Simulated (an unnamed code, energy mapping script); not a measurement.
# EuS in the rock-salt structure: exchange couplings from total energies

Wanted: the magnetic order of EuS in the rock-salt structure, its couplings and an estimate of its ordering temperature, by RPBE+U (6 eV).

Calculated with the unnamed code; RPBE with U = 6 eV on Eu f, ortho-atomic projectors; plane waves, U on orthogonalised atomic orbitals unless named otherwise, collinear spin, no spin–orbit coupling.

The experiments to compare with:

“The Influence of Yb Doping and Sintering Conditions on the Magnetocaloric and Mechanical Properties of EuS” (2022, pmc:9457925) reports for EuS, rock salt (NaCl type), by powder X-ray diffraction (spark plasma sintered compact, 1200 C): lattice constant a (cubic lattice constant, sintered at 1200 C (unit not printed …) 5.9691 Å [Sintered polycrystal; unit not printed; table column headed sulfurization condition …].

For EuS, rocksalt (bulk EuS, quoted from earlier work), “Interlayer coupling in EuS/SrS, EuS/PbSe and EuS/PbTe magnetic semiconductor superlatices” (2008, arxiv:0809.2529) quotes earlier work: ordering temperature (Curie temperature, unpressurised) 16.6 K [Literature value quoted from a cited high-pressure neutron diffraction study.].

Report form: the programs' logs are mostly left out.

## (1) Set-up

It takes space group Fm-3m (No. 225, cubic). Conventional cell: a = 5.998 Å, b = 5.998 Å, c = 5.998 Å, α = 90.00°, β = 90.00°, γ = 90.00°. Nearest to Eu lie 6 S at 3.00 Å. Nearest to S lie 6 Eu at 3.00 Å. rocksalt prototype, lattice guessed from radii. Farther neighbours and most contacts between anions are not listed.

Coordinates:

```cif
data_structure
_symmetry_space_group_name_H-M 'Fm-3m'
_symmetry_Int_Tables_number 225
_cell_length_a 5.9977
_cell_length_b 5.9977
_cell_length_c 5.9977
_cell_angle_alpha 90.000
_cell_angle_beta 90.000
_cell_angle_gamma 90.000
_cell_volume 215.75
loop_
_atom_site_label
_atom_site_type_symbol
_atom_site_symmetry_multiplicity
_atom_site_Wyckoff_symbol
_atom_site_fract_x
_atom_site_fract_y
_atom_site_fract_z
_atom_site_occupancy
Eu1 Eu 4 a 0.00000 0.00000 0.00000 1
S1 S 4 b 0.50000 0.00000 0.00000 1
```

This cell was built for the study (rocksalt prototype, lattice guessed from radii), not taken from an experiment; the compound need not form in this structure.

The cell was relaxed beforehand in the unnamed code under PBE with U = 6 eV on Eu f, ortho-atomic projectors, from parallel moments.

A Hubbard U penalises fractional filling of the shell. It raises the cost of virtual hops to the neighbours, so couplings that rest on such hops usually weaken.

## (2) A run to fix the orbital filling

A corrected shell can settle in several orbital fillings. One parallel run, with an occupation width a fifth wider than the orders use, therefore is to supply the occupation matrices. All orders start from them.

Contents of input.yaml:

```yaml
crystal:
  lattice:
    - [0.0, 2.998857262, 2.998857262]
    - [2.998857262, 0.0, 2.998857262]
    - [2.998857262, 2.998857262, 0.0]
  atoms:
    - { symbol: Eu, position: [0.0, 0.0, 0.0], spin: 7.0 }
    - { symbol: S, position: [0.5, 0.5, 0.5] }
magnetization:
  spin_polarized: true
kpoints:
  mp_grid: { grid: [7, 7, 7] }
hamiltonian:
  xc: rpbe
  hubbard:
    sites: [{ species: Eu, l: f, u_eff: 6.0 }]
    projectors: ortho-atomic
scf:
  occupations: { method: fermi_dirac, width: 0.06 }
output:
  eigenvalues: true
```

Command:

```
$ dft run input.yaml --threads 4 --pin off --max-ram 8192MiB --backend cpu --events-out ev --progress --plain --runs-dir out
```

Run time: 2.5 s. Hardware: 4 threads of Arm Neoverse V1, shared host; peak memory 0.36 GiB; 8.1 s of CPU time.

Numbers from this step:

* final state: ferromagnetic
* electrons in the corrected shells: 6.972 e
* largest moment: 6.886 μB

## (3) Run 1 (parallel; cell A, 4 atoms)

The parallel order is the zero of energy for this cell and mesh.

Contents of input.yaml:

```yaml
crystal:
  lattice:
    - [0.0, -2.998857262, -2.998857262]
    - [0.0, 2.998857262, -2.998857262]
    - [5.997714524, 0.0, 0.0]
  atoms:
    - { symbol: Eu, position: [0.5, 0.5, 0.5], spin: 7.0 }
    - { symbol: Eu, position: [0.0, 0.0, 0.0], spin: 7.0 }
    - { symbol: S, position: [0.5, 0.5, 0.0] }
    - { symbol: S, position: [0.0, 0.0, 0.5] }
magnetization:
  spin_polarized: true
kpoints:
  mp_grid: { grid: [6, 6, 5] }
hamiltonian:
  xc: rpbe
  hubbard:
    sites:
      - { species: Eu, l: f, u_eff: 6.0 }
      - { site: 0, l: f, u_eff: 6.0, starting_ns: [{ spin: up, occupation_matrix: eu1_major }, { spin: down, occupation_matrix: eu1_minor }] }
      - { site: 1, l: f, u_eff: 6.0, starting_ns: [{ spin: up, occupation_matrix: eu1_major }, { spin: down, occupation_matrix: eu1_minor }] }
    projectors: ortho-atomic
    occupation_matrices:
      eu1_major:
        matrix:
          - [0.993, 0.0, 0.0, 0.0, 0.0, 0.0, 0.0]
          - [0.0, 0.994, 0.0, 0.0, 0.0, 0.001, 0.0]
          - [0.0, 0.0, 0.994, 0.0, 0.0, 0.0, -0.001]
          - [0.0, 0.0, 0.0, 0.995, 0.0, 0.0, 0.0]
          - [0.0, 0.0, 0.0, 0.0, 0.996, 0.0, 0.0]
          - [0.0, 0.001, 0.0, 0.0, 0.0, 0.994, 0.0]
          - [0.0, 0.0, -0.001, 0.0, 0.0, 0.0, 0.994]
      eu1_minor:
        matrix:
          - [0.003, 0.0, 0.0, 0.0, 0.0, 0.0, 0.0]
          - [0.0, 0.002, 0.0, 0.0, 0.0, -0.001, 0.0]
          - [0.0, 0.0, 0.002, 0.0, 0.0, 0.0, 0.001]
          - [0.0, 0.0, 0.0, 0.001, 0.0, 0.0, 0.0]
          - [0.0, 0.0, 0.0, 0.0, 0.001, 0.0, 0.0]
          - [0.0, -0.001, 0.0, 0.0, 0.0, 0.002, 0.0]
          - [0.0, 0.0, 0.001, 0.0, 0.0, 0.0, 0.002]
scf:
  occupations: { method: fermi_dirac, width: 0.05 }
output:
  eigenvalues: true
```

Run time: 11 s. Hardware: 4 threads; peak memory 0.6 GiB.

Spin moment in the sphere by atom:

```csv
atom,spin moment in the sphere (μB)
Eu1,6.89
Eu2,6.89
S3,-0.07
S4,-0.07
```

The run ends ferromagnetic.

## (4) Compensated +− start in cell A (4 atoms)

This order reverses 8 of the 12 neighbours at 4.24 Å, 0 of the 6 neighbours at 6.00 Å and 16 of the 24 neighbours at 7.35 Å, counted for an average magnetic atom.

Edit input.yaml of step 3 so:

```diff
@@ -7,3 +7,3 @@
     - { symbol: Eu, position: [0.5, 0.5, 0.5], spin: 7.0 }
-    - { symbol: Eu, position: [0.0, 0.0, 0.0], spin: 7.0 }
+    - { symbol: Eu, position: [0.0, 0.0, 0.0], spin: -7.0 }
     - { symbol: S, position: [0.5, 0.5, 0.0] }
@@ -20,3 +20,3 @@
       - { site: 0, l: f, u_eff: 6.0, starting_ns: [{ spin: up, occupation_matrix: eu1_major }, { spin: down, occupation_matrix: eu1_minor }] }
-      - { site: 1, l: f, u_eff: 6.0, starting_ns: [{ spin: up, occupation_matrix: eu1_major }, { spin: down, occupation_matrix: eu1_minor }] }
+      - { site: 1, l: f, u_eff: 6.0, starting_ns: [{ spin: up, occupation_matrix: eu1_minor }, { spin: down, occupation_matrix: eu1_major }] }
     projectors: ortho-atomic
```

The job ended after 8.1 s (4 threads; peak memory 0.63 GiB).

Spin moment in the sphere by atom:

```csv
atom,spin moment in the sphere (μB)
Eu1,6.88
Eu2,-6.88
S3,0.02
S4,-0.02
```

The run ends antiferromagnetic, 6.45 meV a magnetic atom above the parallel order of its cell.

## (5) Parallel start in cell B (4 atoms)

A new cell needs its own zero of energy.

This run holds the same structure in another cell (c 5.998 → 7.346 Å, α 90.0 → 73.2°, β 90.0 → 73.2°, γ 90.0 → 60.0°).

Edit input.yaml of step 4 so:

```diff
@@ -3,9 +3,9 @@
     - [0.0, -2.998857262, -2.998857262]
-    - [0.0, 2.998857262, -2.998857262]
-    - [5.997714524, 0.0, 0.0]
+    - [-2.998857262, 0.0, -2.998857262]
+    - [2.998857262, 2.998857262, -5.997714524]
   atoms:
     - { symbol: Eu, position: [0.5, 0.5, 0.5], spin: 7.0 }
-    - { symbol: Eu, position: [0.0, 0.0, 0.0], spin: -7.0 }
-    - { symbol: S, position: [0.5, 0.5, 0.0] }
-    - { symbol: S, position: [0.0, 0.0, 0.5] }
+    - { symbol: Eu, position: [0.0, 0.0, 0.0], spin: 7.0 }
+    - { symbol: S, position: [0.75, 0.75, 0.75] }
+    - { symbol: S, position: [0.25, 0.25, 0.25] }
 magnetization:
@@ -13,3 +13,3 @@
 kpoints:
-  mp_grid: { grid: [6, 6, 5] }
+  mp_grid: { grid: [7, 7, 7] }
 hamiltonian:
@@ -20,3 +20,3 @@
       - { site: 0, l: f, u_eff: 6.0, starting_ns: [{ spin: up, occupation_matrix: eu1_major }, { spin: down, occupation_matrix: eu1_minor }] }
-      - { site: 1, l: f, u_eff: 6.0, starting_ns: [{ spin: up, occupation_matrix: eu1_minor }, { spin: down, occupation_matrix: eu1_major }] }
+      - { site: 1, l: f, u_eff: 6.0, starting_ns: [{ spin: up, occupation_matrix: eu1_major }, { spin: down, occupation_matrix: eu1_minor }] }
     projectors: ortho-atomic
```

Wall time 22 s (4 threads); peak memory 0.92 GiB; 77 s of CPU time.

The run ends ferromagnetic. For each magnetic atom its energy differs from the parallel run of the first cell by -0.20 meV, an error that one common reference would have brought in.

## (6) Compensated +− start in cell B (4 atoms)

This order reverses 6 of the 12 neighbours at 4.24 Å, 6 of the 6 neighbours at 6.00 Å and 12 of the 24 neighbours at 7.35 Å, counted for an average magnetic atom.

Edit input.yaml of step 5 so:

```diff
@@ -7,3 +7,3 @@
     - { symbol: Eu, position: [0.5, 0.5, 0.5], spin: 7.0 }
-    - { symbol: Eu, position: [0.0, 0.0, 0.0], spin: 7.0 }
+    - { symbol: Eu, position: [0.0, 0.0, 0.0], spin: -7.0 }
     - { symbol: S, position: [0.75, 0.75, 0.75] }
@@ -20,3 +20,3 @@
       - { site: 0, l: f, u_eff: 6.0, starting_ns: [{ spin: up, occupation_matrix: eu1_major }, { spin: down, occupation_matrix: eu1_minor }] }
-      - { site: 1, l: f, u_eff: 6.0, starting_ns: [{ spin: up, occupation_matrix: eu1_major }, { spin: down, occupation_matrix: eu1_minor }] }
+      - { site: 1, l: f, u_eff: 6.0, starting_ns: [{ spin: up, occupation_matrix: eu1_minor }, { spin: down, occupation_matrix: eu1_major }] }
     projectors: ortho-atomic
```

The job ended after 9.9 s (4 threads; peak memory 0.91 GiB; 38 s of CPU time).

The run ends antiferromagnetic, 3.79 meV a magnetic atom above the parallel order of its cell.

## (7) Order 5: parallel, cell C of 6 atoms

The parallel order again, as the reference for this cell.

Edit input.yaml of step 6 so:

```diff
@@ -3,9 +3,11 @@
     - [0.0, -2.998857262, -2.998857262]
-    - [-2.998857262, 0.0, -2.998857262]
-    - [2.998857262, 2.998857262, -5.997714524]
+    - [-5.997714524, 0.0, 0.0]
+    - [2.998857262, 5.997714524, -2.998857262]
   atoms:
-    - { symbol: Eu, position: [0.5, 0.5, 0.5], spin: 7.0 }
-    - { symbol: Eu, position: [0.0, 0.0, 0.0], spin: -7.0 }
-    - { symbol: S, position: [0.75, 0.75, 0.75] }
-    - { symbol: S, position: [0.25, 0.25, 0.25] }
+    - { symbol: Eu, position: [0.666666667, 0.666666667, 0.333333333], spin: 7.0 }
+    - { symbol: Eu, position: [0.333333333, 0.333333333, 0.666666667], spin: 7.0 }
+    - { symbol: Eu, position: [0.0, 0.0, 0.0], spin: 7.0 }
+    - { symbol: S, position: [0.666666667, 0.166666667, 0.333333333] }
+    - { symbol: S, position: [0.333333333, 0.833333333, 0.666666667] }
+    - { symbol: S, position: [0.0, 0.5, 0.0] }
 magnetization:
@@ -20,3 +22,4 @@
       - { site: 0, l: f, u_eff: 6.0, starting_ns: [{ spin: up, occupation_matrix: eu1_major }, { spin: down, occupation_matrix: eu1_minor }] }
-      - { site: 1, l: f, u_eff: 6.0, starting_ns: [{ spin: up, occupation_matrix: eu1_minor }, { spin: down, occupation_matrix: eu1_major }] }
+      - { site: 1, l: f, u_eff: 6.0, starting_ns: [{ spin: up, occupation_matrix: eu1_major }, { spin: down, occupation_matrix: eu1_minor }] }
+      - { site: 2, l: f, u_eff: 6.0, starting_ns: [{ spin: up, occupation_matrix: eu1_major }, { spin: down, occupation_matrix: eu1_minor }] }
     projectors: ortho-atomic
```

Wall time 55 s (4 threads); peak memory 1.6 GiB.

The run ends ferromagnetic. For each magnetic atom its energy differs from the parallel run of the first cell by -0.30 meV, an error that one common reference would have brought in.

## (8) Order 6: uncompensated ++−, cell C of 6 atoms

This order reverses 6.67 of the 12 neighbours at 4.24 Å, 2.67 of the 6 neighbours at 6.00 Å and 8 of the 24 neighbours at 7.35 Å, counted for an average magnetic atom.

Edit input.yaml of step 7 so:

```diff
@@ -8,3 +8,3 @@
     - { symbol: Eu, position: [0.333333333, 0.333333333, 0.666666667], spin: 7.0 }
-    - { symbol: Eu, position: [0.0, 0.0, 0.0], spin: 7.0 }
+    - { symbol: Eu, position: [0.0, 0.0, 0.0], spin: -7.0 }
     - { symbol: S, position: [0.666666667, 0.166666667, 0.333333333] }
@@ -23,3 +23,3 @@
       - { site: 1, l: f, u_eff: 6.0, starting_ns: [{ spin: up, occupation_matrix: eu1_major }, { spin: down, occupation_matrix: eu1_minor }] }
-      - { site: 2, l: f, u_eff: 6.0, starting_ns: [{ spin: up, occupation_matrix: eu1_major }, { spin: down, occupation_matrix: eu1_minor }] }
+      - { site: 2, l: f, u_eff: 6.0, starting_ns: [{ spin: up, occupation_matrix: eu1_minor }, { spin: down, occupation_matrix: eu1_major }] }
     projectors: ortho-atomic
```

It took 45 s on 4 threads; peak memory 1.7 GiB.

The run ends ferrimagnetic, 4.96 meV a magnetic atom above the parallel order of its cell.

## (9) Parallel start in cell D (6 atoms)

This run holds the same structure in another cell (b 5.998 → 4.241 Å, c 7.346 → 10.388 Å, α 114.1 → 90.0°, β 106.8 → 90.0°, γ 90.0 → 120.0°).

Contents of input.yaml:

```yaml
crystal:
  lattice:
    - [0.0, 2.998857262, 2.998857262]
    - [-2.998857262, 0.0, -2.998857262]
    - [-5.997714524, -5.997714524, 5.997714524]
  atoms:
    - { symbol: Eu, position: [0.0, 0.0, 0.0], spin: 7.0 }
    - { symbol: Eu, position: [0.333333333, 0.666666667, 0.666666667], spin: 7.0 }
    - { symbol: Eu, position: [0.666666667, 0.333333333, 0.333333333], spin: 7.0 }
    - { symbol: S, position: [0.666666667, 0.333333333, 0.833333333] }
    - { symbol: S, position: [0.0, 0.0, 0.5] }
    - { symbol: S, position: [0.333333333, 0.666666667, 0.166666667] }
magnetization:
  spin_polarized: true
kpoints:
  mp_grid: { grid: [7, 7, 3] }
hamiltonian:
  xc: rpbe
  hubbard:
    sites:
      - { species: Eu, l: f, u_eff: 6.0 }
      - { site: 0, l: f, u_eff: 6.0, starting_ns: [{ spin: up, occupation_matrix: eu1_major }, { spin: down, occupation_matrix: eu1_minor }] }
      - { site: 1, l: f, u_eff: 6.0, starting_ns: [{ spin: up, occupation_matrix: eu1_major }, { spin: down, occupation_matrix: eu1_minor }] }
      - { site: 2, l: f, u_eff: 6.0, starting_ns: [{ spin: up, occupation_matrix: eu1_major }, { spin: down, occupation_matrix: eu1_minor }] }
    projectors: ortho-atomic
    occupation_matrices:
      eu1_major:
        matrix:
          - [0.993, 0.0, 0.0, 0.0, 0.0, 0.0, 0.0]
          - [0.0, 0.994, 0.0, 0.0, 0.0, 0.001, 0.0]
          - [0.0, 0.0, 0.994, 0.0, 0.0, 0.0, -0.001]
          - [0.0, 0.0, 0.0, 0.995, 0.0, 0.0, 0.0]
          - [0.0, 0.0, 0.0, 0.0, 0.996, 0.0, 0.0]
          - [0.0, 0.001, 0.0, 0.0, 0.0, 0.994, 0.0]
          - [0.0, 0.0, -0.001, 0.0, 0.0, 0.0, 0.994]
      eu1_minor:
        matrix:
          - [0.003, 0.0, 0.0, 0.0, 0.0, 0.0, 0.0]
          - [0.0, 0.002, 0.0, 0.0, 0.0, -0.001, 0.0]
          - [0.0, 0.0, 0.002, 0.0, 0.0, 0.0, 0.001]
          - [0.0, 0.0, 0.0, 0.001, 0.0, 0.0, 0.0]
          - [0.0, 0.0, 0.0, 0.0, 0.001, 0.0, 0.0]
          - [0.0, -0.001, 0.0, 0.0, 0.0, 0.002, 0.0]
          - [0.0, 0.0, 0.001, 0.0, 0.0, 0.0, 0.002]
scf:
  occupations: { method: fermi_dirac, width: 0.05 }
output:
  eigenvalues: true
```

It took 27 s on 4 threads; peak memory 1 GiB.

The run ends ferromagnetic. For each magnetic atom its energy differs from the parallel run of the first cell by -0.23 meV, an error that one common reference would have brought in.

## (10) Run 8 (uncompensated ++−; cell D, 6 atoms)

This order reverses 4 of the 12 neighbours at 4.24 Å, 4 of the 6 neighbours at 6.00 Å and 12 of the 24 neighbours at 7.35 Å, counted for an average magnetic atom.

Edit input.yaml of step 9 so:

```diff
@@ -8,3 +8,3 @@
     - { symbol: Eu, position: [0.333333333, 0.666666667, 0.666666667], spin: 7.0 }
-    - { symbol: Eu, position: [0.666666667, 0.333333333, 0.333333333], spin: 7.0 }
+    - { symbol: Eu, position: [0.666666667, 0.333333333, 0.333333333], spin: -7.0 }
     - { symbol: S, position: [0.666666667, 0.333333333, 0.833333333] }
@@ -23,3 +23,3 @@
       - { site: 1, l: f, u_eff: 6.0, starting_ns: [{ spin: up, occupation_matrix: eu1_major }, { spin: down, occupation_matrix: eu1_minor }] }
-      - { site: 2, l: f, u_eff: 6.0, starting_ns: [{ spin: up, occupation_matrix: eu1_major }, { spin: down, occupation_matrix: eu1_minor }] }
+      - { site: 2, l: f, u_eff: 6.0, starting_ns: [{ spin: up, occupation_matrix: eu1_minor }, { spin: down, occupation_matrix: eu1_major }] }
     projectors: ortho-atomic
```

Wall time 22 s (4 threads); peak memory 1 GiB; 83 s of CPU time.

The run ends ferrimagnetic, 2.57 meV a magnetic atom above the parallel order of its cell.

## (11) Parallel start in cell E (6 atoms)

This run holds the same structure in another cell (c 10.388 → 9.483 Å, α 90.0 → 102.9°, β 90.0 → 102.9°, γ 120.0 → 90.0°).

Edit input.yaml of step 10 so:

```diff
@@ -3,11 +3,11 @@
     - [0.0, 2.998857262, 2.998857262]
-    - [-2.998857262, 0.0, -2.998857262]
-    - [-5.997714524, -5.997714524, 5.997714524]
+    - [0.0, 2.998857262, -2.998857262]
+    - [-8.996571786, -2.998857262, 0.0]
   atoms:
     - { symbol: Eu, position: [0.0, 0.0, 0.0], spin: 7.0 }
-    - { symbol: Eu, position: [0.333333333, 0.666666667, 0.666666667], spin: 7.0 }
-    - { symbol: Eu, position: [0.666666667, 0.333333333, 0.333333333], spin: -7.0 }
-    - { symbol: S, position: [0.666666667, 0.333333333, 0.833333333] }
-    - { symbol: S, position: [0.0, 0.0, 0.5] }
-    - { symbol: S, position: [0.333333333, 0.666666667, 0.166666667] }
+    - { symbol: Eu, position: [0.333333333, 0.333333333, 0.666666667], spin: 7.0 }
+    - { symbol: Eu, position: [0.666666667, 0.666666667, 0.333333333], spin: 7.0 }
+    - { symbol: S, position: [0.833333333, 0.833333333, 0.666666667] }
+    - { symbol: S, position: [0.166666667, 0.166666667, 0.333333333] }
+    - { symbol: S, position: [0.5, 0.5, 0.0] }
 magnetization:
@@ -15,3 +15,3 @@
 kpoints:
-  mp_grid: { grid: [7, 7, 3] }
+  mp_grid: { grid: [6, 6, 6] }
 hamiltonian:
@@ -23,3 +23,3 @@
       - { site: 1, l: f, u_eff: 6.0, starting_ns: [{ spin: up, occupation_matrix: eu1_major }, { spin: down, occupation_matrix: eu1_minor }] }
-      - { site: 2, l: f, u_eff: 6.0, starting_ns: [{ spin: up, occupation_matrix: eu1_minor }, { spin: down, occupation_matrix: eu1_major }] }
+      - { site: 2, l: f, u_eff: 6.0, starting_ns: [{ spin: up, occupation_matrix: eu1_major }, { spin: down, occupation_matrix: eu1_minor }] }
     projectors: ortho-atomic
```

It took 35 s on 4 threads; peak memory 1 GiB.

The run ends ferromagnetic. For each magnetic atom its energy differs from the parallel run of the first cell by -0.07 meV, an error that one common reference would have brought in.

[end of part 1 of 2]

[Logs and program files are shortened in this print: banners, set-up blocks, solver, clock and traceback lines can be left out without a mark of their own.]

[Logs are printed without paths, hosts, clocks, repeated set-up lines and the standing remarks that a program may print on its own settings, such as how far it seeks lower states.]

[Hosts, paths, dates, database ids (printed as entryN), source tags and the programs' standing remarks are cut or masked in the printed files.]

[Where a cell is said to come from a database of computed structures, the database is the Materials Project.]
